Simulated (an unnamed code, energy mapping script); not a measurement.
# NiHO2 monolayer: exchange couplings from total energies

Aim: the exchange couplings of NiHO2 monolayer from the energies of a few collinear orders, and the ordering temperature that they give.

Calculated with the unnamed code; PBE with U = 7.2 eV on Ni d, ortho-atomic projectors, anderson mixing with step 0.2, low accuracy preset; plane waves, U on orthogonalised atomic orbitals unless named otherwise, collinear spin, no spin–orbit coupling.

Most raw output is cut from this account.

## Step 1: Starting point

The cell holds 4 atoms: 1 Ni, 2 O and 1 H. Cell: a = 2.979 Å, b = 2.979 Å, c = 17.990 Å, α = 90.0°, β = 90.0°, γ = 120.0°. It derives from NiHO2. one layer cut from the bulk crystal, unrelaxed, 15 A of vacuum. Vacuum lies along c.

The cell comes from a database of computed structures, and need not be the one that the compound takes in experiment.

A Hubbard U penalises fractional filling of the shell. It raises the cost of virtual hops to the neighbours, so couplings that rest on such hops usually weaken. Settings are also changed on purpose: anderson mixing with step 0.2, low accuracy preset.

## Step 2: A run to fix the orbital filling

A corrected shell can settle in several orbital fillings. One parallel run, with an occupation width a fifth wider than the orders use, therefore is to supply the occupation matrices. All orders start from them.

Input file input.yaml:

```yaml
crystal:
  lattice:
    - [2.978559138, 2.89e-07, 0.0]
    - [-1.489279819, 2.579507736, 0.0]
    - [0.0, 0.0, 17.990392]
  atoms:
    - { symbol: Ni, position: [0.666667, 0.333333, 0.472014], spin: 2.0 }
    - { symbol: O, position: [3.33e-07, 0.999999667, 0.416889] }
    - { symbol: O, position: [0.333333667, 0.666666333, 0.528454] }
    - { symbol: H, position: [0.333333667, 0.666666333, 0.583111] }
magnetization:
  spin_polarized: true
kpoints:
  mp_grid: { grid: [14, 14, 1] }
hamiltonian:
  xc: pbe
  hubbard:
    sites: [{ species: Ni, l: d, u_eff: 7.2 }]
    projectors: ortho-atomic
scf:
  occupations: { method: fermi_dirac, width: 0.06 }
  mixing: { algorithm: anderson, beta: 0.2 }
output:
  eigenvalues: true
accuracy: low
```

Launch:

```
$ dft run input.yaml --threads 4 --pin off --max-ram 8192MiB --backend cpu --events-out ev --progress --plain --runs-dir out
```

Elapsed: 12 s, on 4 threads of Arm Neoverse V2, shared host; peak memory 0.72 GiB.

The run finished with changed settings (mix = ["anderson", 0.2] and acc = "low"); it serves as a test.

## Step 3: Parallel start in cell A (8 atoms)

Each cell gets its own parallel run on the same mesh, so that most of the mesh error cancels in the differences.

Input file input.yaml:

```yaml
crystal:
  lattice:
    - [2.978559138, 2.89e-07, 0.0]
    - [-2.978559638, 5.159015472, 0.0]
    - [0.0, 0.0, 17.990392]
  atoms:
    - { symbol: Ni, position: [0.666667, 0.1666665, 0.472014], spin: 2.0 }
    - { symbol: Ni, position: [0.666667, 0.6666665, 0.472014], spin: 2.0 }
    - { symbol: O, position: [3.33e-07, 0.499999834, 0.416889] }
    - { symbol: O, position: [3.33e-07, 0.999999834, 0.416889] }
    - { symbol: O, position: [0.333333667, 0.333333166, 0.528454] }
    - { symbol: O, position: [0.333333667, 0.833333166, 0.528454] }
    - { symbol: H, position: [0.333333667, 0.333333166, 0.583111] }
    - { symbol: H, position: [0.333333667, 0.833333166, 0.583111] }
magnetization:
  spin_polarized: true
kpoints:
  mp_grid: { grid: [14, 7, 1] }
hamiltonian:
  xc: pbe
  hubbard:
    sites:
      - { species: Ni, l: d, u_eff: 7.2 }
      - { site: 0, l: d, u_eff: 7.2, starting_ns: [{ spin: up, occupation_matrix: ni1_major }, { spin: down, occupation_matrix: ni1_minor }] }
      - { site: 1, l: d, u_eff: 7.2, starting_ns: [{ spin: up, occupation_matrix: ni1_major }, { spin: down, occupation_matrix: ni1_minor }] }
    projectors: ortho-atomic
    occupation_matrices:
      ni1_major:
        matrix:
          - [0.997, 0.0, 0.0, 0.0, 0.0]
          - [0.0, 0.964, 0.0, 0.0, 0.025]
          - [0.0, 0.0, 0.964, 0.025, 0.0]
          - [0.0, 0.0, 0.025, 0.974, 0.0]
          - [0.0, 0.025, 0.0, 0.0, 0.974]
      ni1_minor:
        matrix:
          - [0.997, 0.0, 0.0, 0.0, 0.0]
          - [0.0, 0.481, 0.0, 0.0, 0.389]
          - [0.0, 0.0, 0.481, 0.389, 0.0]
          - [0.0, 0.0, 0.389, 0.705, 0.0]
          - [0.0, 0.389, 0.0, 0.0, 0.705]
scf:
  occupations: { method: fermi_dirac, width: 0.05 }
  mixing: { algorithm: anderson, beta: 0.2 }
output:
  eigenvalues: true
accuracy: low
```

The job ended after 32 s (4 threads; peak memory 0.94 GiB; 2.1 min of CPU time).

The run ends ferromagnetic.

## Step 4: Order 2: compensated +−, cell A of 8 atoms

This order reverses 4 of the 6 neighbours at 2.98 Å, 4 of the 6 neighbours at 5.16 Å and 0 of the 6 neighbours at 5.96 Å, counted for an average magnetic atom.

input.yaml: that of step 3 with these lines changed.

```diff
@@ -7,3 +7,3 @@
     - { symbol: Ni, position: [0.666667, 0.1666665, 0.472014], spin: 2.0 }
-    - { symbol: Ni, position: [0.666667, 0.6666665, 0.472014], spin: 2.0 }
+    - { symbol: Ni, position: [0.666667, 0.6666665, 0.472014], spin: -2.0 }
     - { symbol: O, position: [3.33e-07, 0.499999834, 0.416889] }
@@ -24,3 +24,3 @@
       - { site: 0, l: d, u_eff: 7.2, starting_ns: [{ spin: up, occupation_matrix: ni1_major }, { spin: down, occupation_matrix: ni1_minor }] }
-      - { site: 1, l: d, u_eff: 7.2, starting_ns: [{ spin: up, occupation_matrix: ni1_major }, { spin: down, occupation_matrix: ni1_minor }] }
+      - { site: 1, l: d, u_eff: 7.2, starting_ns: [{ spin: up, occupation_matrix: ni1_minor }, { spin: down, occupation_matrix: ni1_major }] }
     projectors: ortho-atomic
```

It took 19 s on 4 threads; peak memory 0.89 GiB.

The run ends antiferromagnetic, 115.77 meV a magnetic atom above the parallel order of its cell (energies taken at zero occupation width, not the printed F).

## Step 5: Run 3 (parallel; cell B, 12 atoms)

The parallel order again, as the reference for this cell.

Input file input.yaml:

```yaml
crystal:
  lattice:
    - [-5.0e-07, 5.159015761, 0.0]
    - [-4.467839457, 7.738523208, 0.0]
    - [0.0, 0.0, 17.990392]
  atoms:
    - { symbol: Ni, position: [0.666667, 0.666666333, 0.472014], spin: 2.0 }
    - { symbol: Ni, position: [0.666667, 0.999999667, 0.472014], spin: 2.0 }
    - { symbol: Ni, position: [0.666667, 0.333333, 0.472014], spin: 2.0 }
    - { symbol: O, position: [3.33e-07, 0.333333, 0.416889] }
    - { symbol: O, position: [3.33e-07, 0.666666334, 0.416889] }
    - { symbol: O, position: [3.33e-07, 0.999999667, 0.416889] }
    - { symbol: O, position: [0.333333667, 0.999999666, 0.528454] }
    - { symbol: O, position: [0.333333667, 0.333333, 0.528454] }
    - { symbol: O, position: [0.333333667, 0.666666333, 0.528454] }
    - { symbol: H, position: [0.333333667, 0.999999666, 0.583111] }
    - { symbol: H, position: [0.333333667, 0.333333, 0.583111] }
    - { symbol: H, position: [0.333333667, 0.666666333, 0.583111] }
magnetization:
  spin_polarized: true
kpoints:
  mp_grid: { grid: [14, 14, 1] }
hamiltonian:
  xc: pbe
  hubbard:
    sites:
      - { species: Ni, l: d, u_eff: 7.2 }
      - { site: 0, l: d, u_eff: 7.2, starting_ns: [{ spin: up, occupation_matrix: ni1_major }, { spin: down, occupation_matrix: ni1_minor }] }
      - { site: 1, l: d, u_eff: 7.2, starting_ns: [{ spin: up, occupation_matrix: ni1_major }, { spin: down, occupation_matrix: ni1_minor }] }
      - { site: 2, l: d, u_eff: 7.2, starting_ns: [{ spin: up, occupation_matrix: ni1_major }, { spin: down, occupation_matrix: ni1_minor }] }
    projectors: ortho-atomic
    occupation_matrices:
      ni1_major:
        matrix:
          - [0.997, 0.0, 0.0, 0.0, 0.0]
          - [0.0, 0.964, 0.0, 0.0, 0.025]
          - [0.0, 0.0, 0.964, 0.025, 0.0]
          - [0.0, 0.0, 0.025, 0.974, 0.0]
          - [0.0, 0.025, 0.0, 0.0, 0.974]
      ni1_minor:
        matrix:
          - [0.997, 0.0, 0.0, 0.0, 0.0]
          - [0.0, 0.481, 0.0, 0.0, 0.389]
          - [0.0, 0.0, 0.481, 0.389, 0.0]
          - [0.0, 0.0, 0.389, 0.705, 0.0]
          - [0.0, 0.389, 0.0, 0.0, 0.705]
scf:
  occupations: { method: fermi_dirac, width: 0.05 }
  mixing: { algorithm: anderson, beta: 0.2 }
output:
  eigenvalues: true
accuracy: low
```

It took 58 s on 4 threads; peak memory 1.5 GiB.

The run ends ferromagnetic. For each magnetic atom its energy differs from the parallel run of the first cell by 0.46 meV, an error that one common reference would have brought in.

## Step 6: Order 4: uncompensated ++−, cell B of 12 atoms

This order reverses 4 of the 6 neighbours at 2.98 Å, 0 of the 6 neighbours at 5.16 Å and 4 of the 6 neighbours at 5.96 Å, counted for an average magnetic atom.

input.yaml: that of step 5 with these lines changed.

```diff
@@ -8,3 +8,3 @@
     - { symbol: Ni, position: [0.666667, 0.999999667, 0.472014], spin: 2.0 }
-    - { symbol: Ni, position: [0.666667, 0.333333, 0.472014], spin: 2.0 }
+    - { symbol: Ni, position: [0.666667, 0.333333, 0.472014], spin: -2.0 }
     - { symbol: O, position: [3.33e-07, 0.333333, 0.416889] }
@@ -29,3 +29,3 @@
       - { site: 1, l: d, u_eff: 7.2, starting_ns: [{ spin: up, occupation_matrix: ni1_major }, { spin: down, occupation_matrix: ni1_minor }] }
-      - { site: 2, l: d, u_eff: 7.2, starting_ns: [{ spin: up, occupation_matrix: ni1_major }, { spin: down, occupation_matrix: ni1_minor }] }
+      - { site: 2, l: d, u_eff: 7.2, starting_ns: [{ spin: up, occupation_matrix: ni1_minor }, { spin: down, occupation_matrix: ni1_major }] }
     projectors: ortho-atomic
```

Elapsed: 83 s, on 4 threads; peak memory 1.5 GiB; 5.4 min of CPU time.

The run ends ferrimagnetic, 114.76 meV a magnetic atom above the parallel order of its cell (energies taken at zero occupation width, not the printed F).

## Step 7: Order 5: parallel, cell C of 12 atoms

This run holds the same structure in another cell (a 5.159 → 2.979 Å, γ 30.0 → 120.0°).

Input file input.yaml:

```yaml
crystal:
  lattice:
    - [2.978559138, 2.89e-07, 0.0]
    - [-4.467839457, 7.738523208, 0.0]
    - [0.0, 0.0, 17.990392]
  atoms:
    - { symbol: Ni, position: [0.666667, 0.111111, 0.472014], spin: 2.0 }
    - { symbol: Ni, position: [0.666667, 0.444444333, 0.472014], spin: 2.0 }
    - { symbol: Ni, position: [0.666667, 0.777777667, 0.472014], spin: 2.0 }
    - { symbol: O, position: [3.33e-07, 0.333333222, 0.416889] }
    - { symbol: O, position: [3.33e-07, 0.666666556, 0.416889] }
    - { symbol: O, position: [3.33e-07, 0.999999889, 0.416889] }
    - { symbol: O, position: [0.333333667, 0.222222111, 0.528454] }
    - { symbol: O, position: [0.333333667, 0.555555444, 0.528454] }
    - { symbol: O, position: [0.333333667, 0.888888778, 0.528454] }
    - { symbol: H, position: [0.333333667, 0.222222111, 0.583111] }
    - { symbol: H, position: [0.333333667, 0.555555444, 0.583111] }
    - { symbol: H, position: [0.333333667, 0.888888778, 0.583111] }
magnetization:
  spin_polarized: true
kpoints:
  mp_grid: { grid: [15, 5, 1] }
hamiltonian:
  xc: pbe
  hubbard:
    sites:
      - { species: Ni, l: d, u_eff: 7.2 }
      - { site: 0, l: d, u_eff: 7.2, starting_ns: [{ spin: up, occupation_matrix: ni1_major }, { spin: down, occupation_matrix: ni1_minor }] }
      - { site: 1, l: d, u_eff: 7.2, starting_ns: [{ spin: up, occupation_matrix: ni1_major }, { spin: down, occupation_matrix: ni1_minor }] }
      - { site: 2, l: d, u_eff: 7.2, starting_ns: [{ spin: up, occupation_matrix: ni1_major }, { spin: down, occupation_matrix: ni1_minor }] }
    projectors: ortho-atomic
    occupation_matrices:
      ni1_major:
        matrix:
          - [0.997, 0.0, 0.0, 0.0, 0.0]
          - [0.0, 0.964, 0.0, 0.0, 0.025]
          - [0.0, 0.0, 0.964, 0.025, 0.0]
          - [0.0, 0.0, 0.025, 0.974, 0.0]
          - [0.0, 0.025, 0.0, 0.0, 0.974]
      ni1_minor:
        matrix:
          - [0.997, 0.0, 0.0, 0.0, 0.0]
          - [0.0, 0.481, 0.0, 0.0, 0.389]
          - [0.0, 0.0, 0.481, 0.389, 0.0]
          - [0.0, 0.0, 0.389, 0.705, 0.0]
          - [0.0, 0.389, 0.0, 0.0, 0.705]
scf:
  occupations: { method: fermi_dirac, width: 0.05 }
  mixing: { algorithm: anderson, beta: 0.2 }
output:
  eigenvalues: true
accuracy: low
```

Elapsed: 63 s, on 4 threads; peak memory 1.5 GiB.

The run ends ferromagnetic. For each magnetic atom its energy differs from the parallel run of the first cell by 0.14 meV, an error that one common reference would have brought in.

## Step 8: Order 6: uncompensated ++−, cell C of 12 atoms

This order reverses 2.67 of the 6 neighbours at 2.98 Å, 4 of the 6 neighbours at 5.16 Å and 2.67 of the 6 neighbours at 5.96 Å, counted for an average magnetic atom.

input.yaml: that of step 7 with these lines changed.

```diff
@@ -8,3 +8,3 @@
     - { symbol: Ni, position: [0.666667, 0.444444333, 0.472014], spin: 2.0 }
-    - { symbol: Ni, position: [0.666667, 0.777777667, 0.472014], spin: 2.0 }
+    - { symbol: Ni, position: [0.666667, 0.777777667, 0.472014], spin: -2.0 }
     - { symbol: O, position: [3.33e-07, 0.333333222, 0.416889] }
@@ -29,3 +29,3 @@
       - { site: 1, l: d, u_eff: 7.2, starting_ns: [{ spin: up, occupation_matrix: ni1_major }, { spin: down, occupation_matrix: ni1_minor }] }
-      - { site: 2, l: d, u_eff: 7.2, starting_ns: [{ spin: up, occupation_matrix: ni1_major }, { spin: down, occupation_matrix: ni1_minor }] }
+      - { site: 2, l: d, u_eff: 7.2, starting_ns: [{ spin: up, occupation_matrix: ni1_minor }, { spin: down, occupation_matrix: ni1_major }] }
     projectors: ortho-atomic
```

Elapsed: 1.7 min, on 4 threads; peak memory 1.5 GiB.

The run ends ferrimagnetic, 97.32 meV a magnetic atom above the parallel order of its cell (energies taken at zero occupation width, not the printed F).

(Continued in part 2 of 2.)

[Logs and program files are shortened in this print: banners, set-up blocks, solver, clock and traceback lines can be left out without a mark of their own.]

[Logs are printed without paths, hosts, clocks, repeated set-up lines and the standing remarks that a program may print on its own settings, such as how far it seeks lower states.]

[Hosts, paths, dates, database ids (printed as entryN), source tags and the programs' standing remarks are cut or masked in the printed files.]

[Where a cell is said to come from a database of computed structures, the database is the Materials Project.]
